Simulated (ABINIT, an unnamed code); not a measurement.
# LiTaO3 (R3c): one start, several treatments of the self-energy

Wanted: the gap of LiTaO3 (R3c) under several approximations, with cost.

Program: ABINIT 10.8.3. Level of theory: LDA and many-body steps on it, plane waves. Results are calculated unless marked as measured.

Report form: the programs' logs are mostly left out.

## 1. Starting point

The structure is trigonal, space group R3c (No. 161). The conventional cell has a = 5.154 Å, b = 5.154 Å, c = 13.783 Å, α = 90.00°, β = 90.00°, γ = 120.00°. Nearest to Li lie 6 O at 2.04 to 2.31 Å. Nearest to Ta lie 6 O at 1.91 to 2.07 Å. Nearest to O lie 2 Ta at 1.91 to 2.07 Å and 2 Li at 2.04 to 2.31 Å. Farther neighbours and most contacts between anions are not listed.

The cell and positions come from the Crystallography Open Database and are kept as given unless a step says otherwise. Spin-orbit coupling is left out unless a step names it.

## 2. Empty states on the mesh, 4×4×4 mesh, 569 bands

This step: ABINIT 10.8.3; DFT, LDA, plane waves, norm-conserving pseudopotentials.

The sums over transitions need many empty states on a uniform mesh; this step solves for them.

File run.abi:

```
acell 3*1.0 Angstrom
rprim 
  2.576999999999 1.487831643701 4.594333333300
  -2.576999999999 1.487831643701 4.594333333300
  -0.000000000000 -2.975663287402 4.594333333300
ntypat 3
znucl 3 73 8
natom 10
typat 1 1 2 2 3 3 3 3 3 3
xred 
  0.280800000000 0.280800000000 0.280800000000
  0.780800000000 0.780800000000 0.780800000000
  0.000900000000 0.000900000000 0.000900000000
  0.500900000000 0.500900000000 0.500900000000
  0.119270000000 0.363700000000 0.726430000000
  0.726430000000 0.119270000000 0.363700000000
  0.363700000000 0.726430000000 0.119270000000
  0.226430000000 0.863700000000 0.619270000000
  0.863700000000 0.619270000000 0.226430000000
  0.619270000000 0.226430000000 0.863700000000
pp_dirpath "pseudos"
pseudos "Li.upf, Ta.upf, O.upf"
ecut 36
ngkpt 4 4 4
nshiftk 1
shiftk 0 0 0
kptopt 1
chksymbreak 0
iscf -2
irdden 1
istwfk *1
nband 569
nbdbuf 50
tolwfr 1e-09
nstep 60
prtvol 0
indata_prefix "in"
outdata_prefix "out"
tmpdata_prefix "tmp"
```

Command:

```bash
$ OMP_NUM_THREADS=1 mpirun -n 13 abinit run.abi > log
```

Elapsed: 5.9 min, on 13 MPI ranks of Arm Neoverse V2, shared host; peak memory 2.2 GiB.

Numbers from this step:

- gap: 3.817 eV
- k of the valence top: 0, 0, 0
- k of the conduction bottom: 0, 0, 0
- least direct gap: 3.817 eV
- k points computed: 13
- lowest point of the top converged band, above the valence top: 149.0610 eV

On this mesh the gap is 3.817 eV.

The density comes from a self-consistent run that is not shown.

## 3. Screening, 4×4×4 mesh, 232 bands, screening to 141.5 eV

The RPA dielectric matrix is built and inverted for each q.

This step: RPA screening on LDA, plane waves, norm-conserving pseudopotentials.

Edit run.abi of step 2 so:

```diff
@@ -28,10 +28,11 @@
 chksymbreak 0
-iscf -2
-irdden 1
 istwfk *1
-nband 569
-nbdbuf 50
-tolwfr 1e-09
-nstep 60
-prtvol 0
+occopt 1
+irdwfk 1
+optdriver 3
+nband 232
+ecuteps 5.2
+inclvkb 2
+awtr 1
+symchi 1
 indata_prefix "in"
```

Command:

```bash
$ OMP_NUM_THREADS=1 mpirun -n 16 abinit run.abi > log
```

Elapsed: 5 min, on 16 MPI ranks; peak memory 14 GiB.

This step gave:

```yaml
eps_infinity_with_local_fields_on_this_mesh_along_the_program_s_q_direction: 4.919
the_same_without_local_fields: 5.345
plasma_frequency: 29.78 eV
plane_waves_in_the_screening_matrix: 405
```

Local fields lower ε∞ by 8 %.

## 4. G0W0, Godby-Needs plasmon pole

The self-energy is evaluated for the states that the input lists, and the levels follow from it, in one-shot runs by the linearised quasiparticle equation.

This step: G0W0 on LDA, plane waves, norm-conserving pseudopotentials.

Edit run.abi of step 3 so:

```diff
@@ -31,8 +31,15 @@
 irdwfk 1
-optdriver 3
+optdriver 4
 nband 232
+gwcalctyp 0
+ecutsigx 36
+symsigma 1
+nkptgw 1
+kptgw 
+  0.0000000000 0.0000000000 0.0000000000
+bdgw 
+  33 36
 ecuteps 5.2
-inclvkb 2
-awtr 1
-symchi 1
+irdscr 1
+ppmodel 1
 indata_prefix "in"
```

It took 9.2 s on 16 MPI ranks; peak memory 6.5 GiB.

Numbers from this step:

```
G0W0 gap on the points computed              : 5.720 eV
starting gap on the mesh                     : 3.817 eV
k of the valence top                         : 0, 0, 0
k of the conduction bottom                   : 0, 0, 0
Z at the valence top                         : 0.779
Z at the conduction bottom                   : 0.828
least direct G0W0 gap on the computed points : 5.720 eV
```

The gap on the mesh goes from 3.82 eV to 5.72 eV, a correction of +1.90 eV.

## 5. G0W0, Hybertsen-Louie plasmon pole

Edit run.abi of step 4 so:

```diff
@@ -43,3 +43,3 @@
 irdscr 1
-ppmodel 1
+ppmodel 2
 indata_prefix "in"
```

Elapsed: 8.8 s, on 16 MPI ranks; peak memory 5.2 GiB.

Numbers from this step:

```yaml
g0w0_gap_on_the_points_computed: 6.126 eV
starting_gap_on_the_mesh: 3.817 eV
k_of_the_valence_top: 0, 0, 0
k_of_the_conduction_bottom: 0, 0, 0
z_at_the_valence_top: 0.843
z_at_the_conduction_bottom: 0.867
least_direct_g0w0_gap_on_the_computed_points: 6.126 eV
```

Against G0W0 in ABINIT (4×4×4 mesh, 232 bands, screening to 141.5 eV, Godby-Needs plasmon pole), the gap moves by +0.406 eV.

## 6. G0W0, Engel-Farid plasmon pole

Edit run.abi of step 5 so:

```diff
@@ -43,3 +43,3 @@
 irdscr 1
-ppmodel 2
+ppmodel 4
 indata_prefix "in"
```

It took 9.8 s on 16 MPI ranks; peak memory 5.2 GiB; 2.6 min of CPU time.

Numbers from this step:

* G0W0 gap on the points computed: 5.771 eV
* starting gap on the mesh: 3.817 eV
* k of the valence top: 0, 0, 0
* k of the conduction bottom: 0, 0, 0
* least direct G0W0 gap on the computed points: 5.771 eV

Against G0W0 in ABINIT (4×4×4 mesh, 232 bands, screening to 141.5 eV, Godby-Needs plasmon pole), the gap moves by +0.051 eV.

## 7. One-shot Hartree-Fock

This step: one-shot Hartree-Fock on LDA, plane waves, norm-conserving pseudopotentials.

Edit run.abi of step 6 so:

```diff
@@ -32,4 +32,4 @@
 optdriver 4
-nband 232
-gwcalctyp 0
+nband 38
+gwcalctyp 5
 ecutsigx 36
@@ -41,5 +41,4 @@
   33 36
-ecuteps 5.2
-irdscr 1
-ppmodel 4
+ixc_sigma 40
+fftgw 31
 indata_prefix "in"
```

Elapsed: 4 s, on 16 MPI ranks; peak memory 4.1 GiB; 61 s of CPU time.

Numbers from this step:

```
quasiparticle gap on the points computed              : 15.01 eV
starting gap on the mesh                              : 3.817 eV
k of the valence top                                  : 0, 0, 0
k of the conduction bottom                            : 0, 0, 0
least direct quasiparticle gap on the computed points : 15.01 eV
```

Against G0W0 in ABINIT (4×4×4 mesh, 232 bands, screening to 141.5 eV, Godby-Needs plasmon pole), the gap moves by +9.294 eV.

## 8. Screening, 4×4×4 mesh, 232 bands, screening to 141.5 eV

This step: RPA screening on LDA, plane waves, norm-conserving pseudopotentials.

Edit run.abi of step 7 so:

```diff
@@ -31,14 +31,14 @@
 irdwfk 1
-optdriver 4
-nband 38
-gwcalctyp 5
-ecutsigx 36
-symsigma 1
-nkptgw 1
-kptgw 
-  0.0000000000 0.0000000000 0.0000000000
-bdgw 
-  33 36
-ixc_sigma 40
-fftgw 31
+optdriver 3
+nband 232
+ecuteps 5.2
+inclvkb 2
+awtr 1
+symchi 1
+gwcalctyp 2
+nfreqre 16
+freqremax 40 eV
+nfreqim 8
+spmeth 1
+nomegasf 120
 indata_prefix "in"
```

It took 7.6 min on 16 MPI ranks; peak memory 17 GiB; 2 h of CPU time.

This step gave:

* ε∞ with local fields, on this mesh, along the program's q direction: 4.969
* the same without local fields: 5.403
* plasma frequency: 29.78 eV
* plane waves in the screening matrix: 405

## 9. G0W0, contour deformation

This step: G0W0 on LDA, plane waves, norm-conserving pseudopotentials.

Edit run.abi of step 8 so:

```diff
@@ -31,14 +31,15 @@
 irdwfk 1
-optdriver 3
+optdriver 4
 nband 232
+gwcalctyp 2
+ecutsigx 36
+symsigma 1
+nkptgw 1
+kptgw 
+  0.0000000000 0.0000000000 0.0000000000
+bdgw 
+  33 36
 ecuteps 5.2
-inclvkb 2
-awtr 1
-symchi 1
-gwcalctyp 2
-nfreqre 16
-freqremax 40 eV
-nfreqim 8
-spmeth 1
-nomegasf 120
+irdscr 1
+gwmem 01
 indata_prefix "in"
```

It took 8.2 s on 16 MPI ranks; peak memory 4.8 GiB; 2.1 min of CPU time.

Numbers from this step:

```yaml
g0w0_gap_on_the_points_computed: 5.696 eV
starting_gap_on_the_mesh: 3.817 eV
k_of_the_valence_top: 0, 0, 0
k_of_the_conduction_bottom: 0, 0, 0
least_direct_g0w0_gap_on_the_computed_points: 5.696 eV
```

Against G0W0 in ABINIT (4×4×4 mesh, 232 bands, screening to 141.5 eV, Godby-Needs plasmon pole), the gap moves by −0.024 eV.

## 10. The runs together

Times are wall times on 16 MPI ranks of Arm Neoverse V2, shared host, good to a factor of about two. A run's time includes the screening step that it read.

| run | mesh | bands | screening cutoff (eV) | DFT gap (eV) | gap on the mesh (eV) | direct (eV) | ε∞ used | time |
| --- | --- | --- | --- | --- | --- | --- | --- | --- |
| G0W0, Godby-Needs plasmon pole | 4×4×4 | 232 | 141.5 | 3.817 | 5.720 | 5.720 | 4.92 | 5.1 min |
| G0W0, Hybertsen-Louie plasmon pole | 4×4×4 | 232 | 141.5 | 3.817 | 6.126 | 6.126 | 4.92 | 5.1 min |
| G0W0, Engel-Farid plasmon pole | 4×4×4 | 232 | 141.5 | 3.817 | 5.771 | 5.771 | 4.92 | 5.2 min |
| one-shot Hartree-Fock | 4×4×4 | - | - | 3.817 | 15.014 | 15.014 | - | 4 s |
| G0W0, contour deformation | 4×4×4 | 232 | 141.5 | 3.817 | 5.696 | 5.696 | 4.97 | 7.7 min |

## 11. Summary of results

* G0W0, Godby-Needs plasmon pole: 5.720 eV
* G0W0, Hybertsen-Louie plasmon pole: 6.126 eV
* G0W0, Engel-Farid plasmon pole: 5.771 eV
* one-shot Hartree-Fock: 15.014 eV
* G0W0, contour deformation: 5.696 eV
* known limits: not at the basis limit; no spin-orbit coupling

**Reading.** G0W0, Hybertsen-Louie plasmon pole: +0.406 eV against G0W0, Godby-Needs plasmon pole. G0W0, Engel-Farid plasmon pole: +0.051 eV against G0W0, Godby-Needs plasmon pole. One-shot Hartree-Fock: +9.294 eV against G0W0, Godby-Needs plasmon pole. G0W0, contour deformation: −0.024 eV against G0W0, Godby-Needs plasmon pole. Bare exchange alone opens the gap to 15.01 eV; against G0W0, correlation takes back 9.29 eV. Bands and cutoff are finite, so the gap is not at the basis limit. The miss can reach some tenths of an eV and take either sign; the mesh is an error of its own. In the G0W0 runs levels were corrected at 1 k point alone, so a gap called «on the mesh» is the least over those, and an edge elsewhere would be missed. The many-body steps are scalar-relativistic: spin-orbit coupling is not in them.

[Paths, hosts, dates, memory and timing lines, banners, echoed tables and standing remarks are left out of the program output.]

[Logs are printed without paths, hosts, clocks, repeated set-up lines and the standing remarks that a program may print on its own settings, such as how far it seeks lower states.]

[Runs of the session that timed out or met a known fault of the program may be left out.]

[Hosts, paths, dates, database ids (printed as entryN), source tags and the programs' standing remarks are cut or masked in the printed files.]

[G0W0 gaps are taken among the corrected bands and points alone; a level outside them can change the order at an edge.]

[Where the unnamed code stands beside ABINIT at settings called matched, ABINIT's density can come from a denser mesh and the files from another edition; pairs whose starting gaps differed by over 0.03 eV were left out, so agreement reads better than it is.]
